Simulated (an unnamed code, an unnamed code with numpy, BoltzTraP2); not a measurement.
# CaAlSiH: deformation potentials from strained cells, part 2 of 2

Aim: how do the band edges of CaAlSiH move and split under small strains? The cell was relaxed beforehand at this level; its volume lies 7.6 % under that of the starting entry.

unnamed code; DFT LDA, scalar-relativistic, plane waves, PAW.

So far. Step 5 (Strained cell: uniform, -0.5 %): The pressure is 1.07 GPa.

### 8. Strained cell: along z, +0.5 %

A stretch along z gives the potentials and stresses for that axis.

The cell differs from the one that the last finished run ended in (a 4.069 → 4.090 Å, c 4.458 → 4.480 Å; other edges change by under 0.2 %).

The input, input.yaml:

```yaml
crystal:
  lattice:
    - [4.0897216077, 0.0, 0.0]
    - [-2.0448608039, 3.5418028067, 0.0]
    - [0.0, 0.0, 4.4800237641]
  atoms:
    - { symbol: Ca, position: [0.0, 0.0, 1.0070628392] }
    - { symbol: Al, position: [0.6666666667, 0.3333333333, 0.4641562028] }
    - { symbol: Si, position: [0.3333333333, 0.6666666667, 0.5659085718] }
    - { symbol: H, position: [0.6666666667, 0.3333333333, 0.0695723862] }
kpoints:
  mp_grid: { grid: [9, 9, 6] }
hamiltonian:
  xc: lda
scf:
  occupations: { method: gaussian, width: 0.01 }
  n_extra_bands: 7
output:
  forces: true
  stress: true
  eigenvalues: true
  eigenstates:
    kpoints:
      - [-0.455024758, 0.455024758, -0.202554042]
      - [0.0, -0.455024758, -0.202554042]
      - [-0.455024758, 0.0, 0.202554042]
      - [0.5, 0.5, 0.0]
      - [0.0, 0.5, 0.0]
      - [0.5, 0.0, 0.0]
      - [0.333333333, 0.333333333, 0.0]
      - [0.0, 0.0, 0.5]
  write_potential: true
  volumetric_format: npy
relax:
  adjacent_minimum: "off"
  f_tol: 0.002
  max_steps: 30
```

On the command line:

```bash
> dft run input.yaml --threads 2 --pin off --max-ram 5120MiB --backend cpu --events-out ev --progress --plain --runs-dir out
```

Numbers of over 12 decimals in the logs are rounded to 6 here.

Output:

```text
[...]
Crystal: 4 atoms, lattice volume = 64.893 Å³
Basis set: ecut = 420 eV, 1275 PW (Γ)
Bands: 16, of which v1, the nominal top of the filled ones, is band 9 counted from 1 (8 counted from 0)
Symmetry: 6 space group operations
[...]
k-points: 62 of 486 (time reversal used)
[...]
k-point 61: bands = [... 5 lower, 1.0749, 2.5685, 3.7038, 5.3542, 8.7868, 11.0454, 11.4574, 11.6456, ... 3 higher]
--- Relaxed structure (5 steps of the walk, 5 accepted, 0 SCFs on fresh bases) ---
  F+E_penalty+E_count = -2911.57608653 eV   max|allowed force component| = 1.181e-3 eV/Å
  atoms:
[...]
- { symbol: Al, position: [0.666667, 0.333333, 0.463242] }
    - { symbol: Si, position: [0.333333, 0.666667, 0.566265] }
    - { symbol: H, position: [0.666667, 0.333333, 0.070791] }
[key lines of the parts left out:]
SCF converged after 2 iterations
Free energy (F): -2911.576087 eV
Fermi energy:    7.593466 eV
P = ⅓ Tr σ = -0.1966 GPa (-1.966 kbar)
```

The job ended after 14 s (2 threads of Arm Neoverse V2, shared host; peak memory 0.38 GiB; 27 s of CPU time).

From the run's Fermi level; bands 1 to 9 are filled. Levels at the listed points:

```
    k1      k2       k3  band 7 (eV)  band 8 (eV)  band 9 (eV)  band 10 (eV)  band 11 (eV)  band 12 (eV)
-0.455   0.455  -0.2026       -4.007       -2.334       -1.506        0.0307         1.995         2.528
     0  -0.455  -0.2026       -4.007       -2.334       -1.506        0.0307         1.995         2.528
-0.455       0   0.2026       -4.007       -2.334       -1.506        0.0307         1.995         2.528
   0.5     0.5        0       -3.409        -2.27       -1.207        0.1295         1.821         2.296
     0     0.5        0       -3.409        -2.27       -1.207        0.1295         1.821         2.296
   0.5       0        0       -3.409        -2.27       -1.207        0.1295         1.821         2.296
0.3333  0.3333        0       -4.622        -2.66       -1.004        0.3616         2.186          2.77
     0       0      0.5      -0.7963      -0.7963      -0.0483        0.9665        0.9665         1.824
```

### 9. Strained cell: along z, -0.5 %

The same strain reversed: the difference of the two runs gives the linear term.

The cell differs from the one that the last finished run ended in (c 4.480 → 4.435 Å).

Changes to input.yaml since step 8:

```diff
@@ -4,3 +4,3 @@
     - [-2.0448608039, 3.5418028067, 0.0]
-    - [0.0, 0.0, 4.4800237641]
+    - [0.0, 0.0, 4.4354464132]
   atoms:
```

Output:

```text
[...]
Crystal: 4 atoms, lattice volume = 64.247 Å³
Basis set: ecut = 420 eV, 1251 PW (Γ)
Bands: 16, of which v1, the nominal top of the filled ones, is band 9 counted from 1 (8 counted from 0)
Symmetry: 6 space group operations
[...]
k-points: 62 of 486 (time reversal used)
[...]
k-point 61: bands = [... 5 lower, 1.1734, 2.6165, 3.7873, 5.4343, 8.9162, 11.1790, 11.6048, 11.7788, ... 3 higher]
--- Relaxed structure (5 steps of the walk, 5 accepted, 0 SCFs on fresh bases) ---
  F+E_penalty+E_count = -2911.57619869 eV   max|allowed force component| = 5.283e-4 eV/Å
  atoms:
[...]
- { symbol: Al, position: [0.666667, 0.333333, 0.465244] }
    - { symbol: Si, position: [0.333333, 0.666667, 0.565310] }
    - { symbol: H, position: [0.666667, 0.333333, 0.068340] }
[key lines of the parts left out:]
SCF converged after 2 iterations
Free energy (F): -2911.576199 eV
Fermi energy:    7.713766 eV
P = ⅓ Tr σ = 0.1932 GPa (1.932 kbar)
```

Wall time 13 s (2 threads); peak memory 0.38 GiB; 26 s of CPU time.

From the run's Fermi level; bands 1 to 9 are filled. Levels at the listed points:

```
    k1      k2       k3  band 7 (eV)  band 8 (eV)  band 9 (eV)  band 10 (eV)  band 11 (eV)  band 12 (eV)
-0.455   0.455  -0.2026       -4.016       -2.395       -1.528        0.0084         2.041         2.527
     0  -0.455  -0.2026       -4.016       -2.395       -1.528        0.0084         2.041         2.527
-0.455       0   0.2026       -4.016       -2.395       -1.528        0.0084         2.041         2.527
   0.5     0.5        0       -3.394        -2.33       -1.226        0.1351         1.831           2.3
     0     0.5        0       -3.394        -2.33       -1.226        0.1351         1.831           2.3
   0.5       0        0       -3.394        -2.33       -1.226        0.1351         1.831           2.3
0.3333  0.3333        0       -4.684       -2.614      -0.9947        0.3274         2.216          2.72
     0       0      0.5      -0.8509      -0.8509      -0.0355         0.904         0.904         1.784
```

### 10. Deformation potentials

Levels of different cells share no zero. Differences between bands need none; single edges are taken against the potential at the nuclei and a deep semicore band.

This step: DFT LDA, scalar-relativistic, plane waves, PAW (unnamed code with numpy post-processing).

Numbers from this step:

```yaml
modulus_for_uniform_scaling_voigt: 69.6 GPa
conduction_volume_potential: 2.397 eV, from the deepest semicore band
valence_volume_potential: 2.405 eV, from the deepest semicore band
longitudinal_constants: 167.3, 167.3, 54.1 GPa, along x, y and z of the run's Cartesian frame, ions relaxed
effective_acoustic_potentials: 3.93, 2.33 eV, electrons and holes, as the scattering model takes them: the volume part, with a shear part where a uniaxial potential or b and d were obtained; below cubic symmetry the r.m.s. over the strain directions that were run, each counted once
bulk_modulus: 49.2 GPa
volume_deformation_potential_of_the_gap: -0.008 eV, dE_gap/dlnV
pressure_coefficient_of_the_gap: -47.6 meV/GPa
```

Central differences at +-0.005; hydro per unit volume strain; mean over a degenerate set; potential at the nuclei: smooth potential under a Gaussian of 0.2 Å, mean over atoms; neither reference gives absolute potentials. Deformation, by row:

```
strain        band         point  kx (Å⁻¹)  ky (Å⁻¹)  kz (Å⁻¹)  dE/d(strain), from the electrostatic potential at the nuclei (eV)  the same from the deepest semicore band (eV)  lowest branch less the mean (eV)  highest branch less the mean (eV)
 hydro  conduction  (0,0.46,0.2)    -0.699     0.404    -0.286                                                              0.337                                         2.397                                 -                                  -
 hydro  conduction             M    -0.768     0.444         0                                                              0.481                                         2.541                                 -                                  -
 hydro  conduction             K    -1.024         0         0                                                              2.993                                         5.053                                 -                                  -
 hydro     valence             A         0         0    -0.705                                                              0.345                                         2.405                                 -                                  -
    xx  conduction  (0,0.46,0.2)    -0.699     0.404    -0.286                                                              2.347                                         3.729                                 -                                  -
    xx  conduction  (0,0.46,0.2)         0    -0.807    -0.286                                                             -4.489                                        -3.106                                 -                                  -
    xx  conduction             M    -0.768     0.444         0                                                              2.594                                         3.976                                 -                                  -
    xx  conduction             M         0    -0.887         0                                                             -0.217                                         1.165                                 -                                  -
    xx  conduction             K    -1.024         0         0                                                              3.513                                         4.895                                 -                                  -
    xx     valence             A         0         0    -0.705                                                              1.821                                         3.203                                 -                                  -
    zz  conduction  (0,0.46,0.2)    -0.699     0.404    -0.286                                                               0.87                                         4.285                                 -                                  -
    zz  conduction             M    -0.768     0.444         0                                                             -1.916                                         1.499                                 -                                  -
    zz  conduction             K    -1.024         0         0                                                              2.056                                         5.472                                 -                                  -
    zz     valence             A         0         0    -0.705                                                             -2.641                                         0.774                                 -                                  -
```

One per cent more volume, by uniform scaling, moves the gap of 0.06 eV by -0 meV.

### 11. Outcome

```yaml
modulus_for_uniform_scaling_voigt: 69.6 GPa
conduction_volume_potential: 2.397 eV, from the deepest semicore band
valence_volume_potential: 2.405 eV, from the deepest semicore band
longitudinal_constants: 167.3, 167.3, 54.1 GPa, along x, y and z of the run's Cartesian frame, ions relaxed
effective_acoustic_potentials: 3.93, 2.33 eV, electrons and holes, as the scattering model takes them: the volume part, with a shear part where a uniaxial potential or b and d were obtained; below cubic symmetry the r.m.s. over the strain directions that were run, each counted once
bulk_modulus: 49.2 GPa
volume_deformation_potential_of_the_gap: -0.008 eV, dE_gap/dlnV
pressure_coefficient_of_the_gap: -47.6 meV/GPa
```

The gap changes by -0.01 eV per unit of uniform volume strain, and by -48 meV per GPa of hydrostatic pressure. The gap hardly moves with uniform scaling of the cell. Pressure strains the axes unevenly, the soft one most, so the pressure coefficient follows from the strain along each axis and is not the volume potential over the bulk modulus. Differences between bands need no reference. Shifts of a single edge depend on the reference, and neither one used here is absolute. Below cubic symmetry pressure strains the axes unequally, so the pressure coefficient is built from the potentials along the axes and differs from −a/B.

[Launcher and loader lines and one remark on files are left out of these logs.]

[Logs are printed without paths, hosts, clocks, repeated set-up lines and the standing remarks that a program may print on its own settings, such as how far it seeks lower states.]

[Hosts, paths, dates, database ids (printed as entryN), source tags and the programs' standing remarks are cut or masked in the printed files.]
